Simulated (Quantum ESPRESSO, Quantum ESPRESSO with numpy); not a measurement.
# GaP under biaxial strain, [001] free, part 4 of 4

How do the gap, the valleys and the masses of GaP change in a film strained to its substrate, grown along [001]? The cell was relaxed beforehand at this level; its volume lies 1.1 % under that of the starting entry.

Quantum ESPRESSO 7.5; DFT PBEsol, scalar-relativistic, plane waves, GBRV ultrasoft pseudopotentials.

So far, gap (eV): step 4 (band edges, strain +0 %) 1.45; step 12 (strain 0.01) 1.29; step 14 (strain -0.015) 1.28; step 16 (strain 0.015) 1.21; step 18 (strain -0.02) 1.22.

## 20. Band edges, strain +2 %

The input, bands.in:

```
 &control
  verbosity = 'high'
    calculation='bands',
    prefix='x',
    outdir='./tmp',
    pseudo_dir='./pseudo',
 /
 &system
  nbnd = 20
    ibrav=0,
    nat=2,
    ntyp=2,
    ecutwfc=45.0,
    ecutrho=270.0,
    occupations='smearing',
    smearing='gaussian',
    degauss=0.001,
 /
 &electrons
  diago_full_acc = .true.
  diago_thr_init = 1.0d-9
    conv_thr=1.0d-10,
    mixing_beta=0.7,
    electron_maxstep=100,
 /
ATOMIC_SPECIES
 Ga     69.7230  Ga.upf
 P      30.9738  P.upf
CELL_PARAMETERS angstrom
     0.000000000    2.769171031    2.664663051
     2.769171031    0.000000000    2.664663051
     2.769171031    2.769171031    0.000000000
ATOMIC_POSITIONS crystal
 Ga     0.000000000   0.000000000   0.000000000
 P      0.750000000   0.750000000   0.750000000
K_POINTS crystal
 212
  -0.420115401 -0.420115401  0.000000000 1
  -0.420115401 -0.402486310  0.017629090 1
  -0.402486310 -0.420115401  0.017629090 1
  -0.403151629 -0.403151629  0.000000000 1
  -0.407649751 -0.407649751  0.024931299 1
  -0.432581050 -0.407649751  0.000000000 1
  -0.408120203 -0.395654553  0.012465649 1
  -0.432110599 -0.419644950  0.012465649 1
      [... 204 more points cut here ...]
```

Command:

```bash
OMP_NUM_THREADS=1 mpirun -n 3 pw.x -nk 3 -in bands.in > bands.out
```

Log:

```text
[banner, memory and clock lines left out]
Program PWSCF v.7.5

     Atomic positions and unit cell read from directory:
     ./tmp/x.save/

     Message from routine setup:
     using ibrav=0 with symmetry is DISCOURAGED, use correct ibrav instead

     G-vector sticks info

     bravais-lattice index     =            0
     lattice parameter (alat)  =       7.2622  a.u.
     unit-cell volume          =     275.7836 (a.u.)^3
     number of atoms/cell      =            2
     number of atomic types    =            2
     number of electrons       =        24.00
[...]
18.1167  19.3686  21.1865  21.2869

          k =-0.0000 0.0245-0.6059 (  1399 PWs)   bands (ev):

[...]
18.1167  19.3686  21.1865  21.2869

          k = 0.0000 0.0000-0.5814 (  1398 PWs)   bands (ev):

[...]
17.7946  19.2083  21.6209  21.6209

     [... levels at further points cut ...]
          k = 0.0106-0.0106-0.0106 (  1415 PWs)   bands (ev):

   -86.3440 -86.3349 -86.3349  -6.9769  -6.9767  -6.9685  -6.8771  -6.8748
    -4.9356   7.4119   7.4393   7.6298   9.1962  11.2955  11.3794  11.3799
    16.0546  16.8391  17.4848  19.4426

     XML data file, pseudopotentials, collected wavefunctions
```

Run time: 28 s. Hardware: 3 MPI ranks of Intel Xeon at 2.80GHz (Skylake/Cascade Lake), shared host; peak memory 0.13 GiB.

Principal masses from central differences at 0.008 and 0.03 1/Å; none where several bands meet, where no mass tensor could be fitted or where the gap at the point is too small for a parabola; 0.04 and 0.08 1/Å away from Γ, extrapolated to zero step, since the plane-wave count jumps with k. Band extrema:

```
      band            point       k1       k2      k3  valleys in the zone  degeneracy  E - E_VBM (eV)  direct gap there (eV)  m1 (m_e)  m2 (m_e)  m3 (m_e)  DOS mass of one valley (m_e)  conductivity mass (m_e)  non-parabolicity (1/eV)
conduction  (-0.42,-0.42,0)  -0.4201  -0.4201       0                    2           1           1.129                      4     0.226     0.226     0.928                         0.362                    0.303                        -
conduction    (0,0.43,0.43)        0   0.4343  0.4343                    4           1           1.461                  4.091     0.223     0.228      1.23                         0.397                     0.31                        -
conduction        (0,0.5,0)        0      0.5       0                    4           1           1.389                  2.484     0.121     0.142      1.73                          0.31                    0.189                        -
   valence                Γ        0        0       0                    1           1               0                  1.518    0.0991     0.361     0.361                         0.235                    0.192                      4.2
```

The gap is 1.129 eV, -316 meV against the first member of the series.

## 21. The series

This step: DFT PBEsol, scalar-relativistic, plane waves, GBRV ultrasoft pseudopotentials (Quantum ESPRESSO with numpy post-processing).

In-plane strain imposed, axis 001 free. Series, by row:

```
imposed strain  strain of the first free axis  strain of the second free axis  pressure (GPa)  volume (Å³/atom)  gap (eV)  VBM              CBM  electron conductivity mass (m_e)  hole conductivity mass (m_e)  next valence level below the top (eV)  next conduction valley above the bottom (eV)
         -0.02                        0.01768                               -               2             19.56     1.221    Γ    (0,0.43,0.43)                             0.303                         0.465                                      -                                         0.322
        -0.015                        0.01322                               -            1.48             19.67     1.279    Γ    (0,0.43,0.43)                             0.304                         0.476                                      -                                        0.2413
         -0.01                        0.00896                               -            0.97             19.79     1.335    Γ    (0,0.43,0.43)                             0.304                         0.494                                 0.1125                                        0.1622
        -0.005                        0.00448                               -            0.48              19.9     1.391    Γ    (0,0.43,0.43)                             0.305                         0.519                                 0.0551                                        0.0811
             0                       -1.50e-4                               -               0             20.01     1.445    Γ    (0.43,0.43,0)                             0.305                         0.509                                      -                                        0.1714
         0.005                       -0.00448                               -           -0.48             20.12     1.367    Γ  (-0.43,-0.43,0)                             0.305                             -                                 0.0529                                        0.0814
          0.01                       -0.00928                               -           -0.92             20.22     1.285    Γ  (-0.42,-0.42,0)                             0.304                           0.2                                 0.1055                                        0.1659
         0.015                       -0.01387                               -           -1.35             20.33     1.207    Γ  (-0.42,-0.42,0)                             0.303                         0.196                                      -                                        0.2419
          0.02                       -0.01849                               -           -1.78             20.43     1.129    Γ  (-0.42,-0.42,0)                             0.303                         0.192                                      -                                        0.2601
```

## 22. Summary of results

| Quantity | Value |
| --- | --- |
| strain -2 % | gap 1.221 eV, electron conductivity mass 0.303 mₑ |
| strain -1.5 % | gap 1.279 eV, electron conductivity mass 0.304 mₑ |
| strain -1 % | gap 1.335 eV, electron conductivity mass 0.304 mₑ |
| strain -0.5 % | gap 1.391 eV, electron conductivity mass 0.305 mₑ |
| strain +0 % | gap 1.445 eV, electron conductivity mass 0.305 mₑ |
| strain +0.5 % | gap 1.367 eV, electron conductivity mass 0.305 mₑ |
| strain +1 % | gap 1.285 eV, electron conductivity mass 0.304 mₑ |
| strain +1.5 % | gap 1.207 eV, electron conductivity mass 0.303 mₑ |
| strain +2 % | gap 1.129 eV, electron conductivity mass 0.303 mₑ |

Under compression the gap changes by -112 meV for each per cent of compression (line through 5 points, worst residual 1 meV). Under tension the gap changes by -158 meV for each per cent of tension (line through 5 points, worst residual 2 meV). At small strain the free axis responds with -0.90 times the imposed strain, which is −2C12/C11 in a cubic crystal. The strain splits the valence top: the next level lies 112 meV below it at -1 % and 106 meV below it at +1 %. Without spin–orbit coupling, spacings that are not well above its splitting, and the hole masses, are not those of the real crystal. The structure type is kept, and no dislocations or phase changes relieve the strain. The electron mass in the table averages three directions; which valleys are lowest decides the masses in and across the plane. Masses in the series are curvatures where the edge is a single band and thermal averages where it is degenerate or crowded, so they are not all alike in kind. Semilocal functionals usually give gaps that are too small, and light masses that are too light along with them. Spin–orbit coupling is left out, which can shift and split bands of the heavier elements.

[Launcher and loader lines and one remark on files are left out of these logs.]

[Logs are printed without paths, hosts, clocks, repeated set-up lines and the standing remarks that a program may print on its own settings, such as how far it seeks lower states.]

[Hosts, paths, dates, database ids (printed as entryN), source tags and the programs' standing remarks are cut or masked in the printed files.]
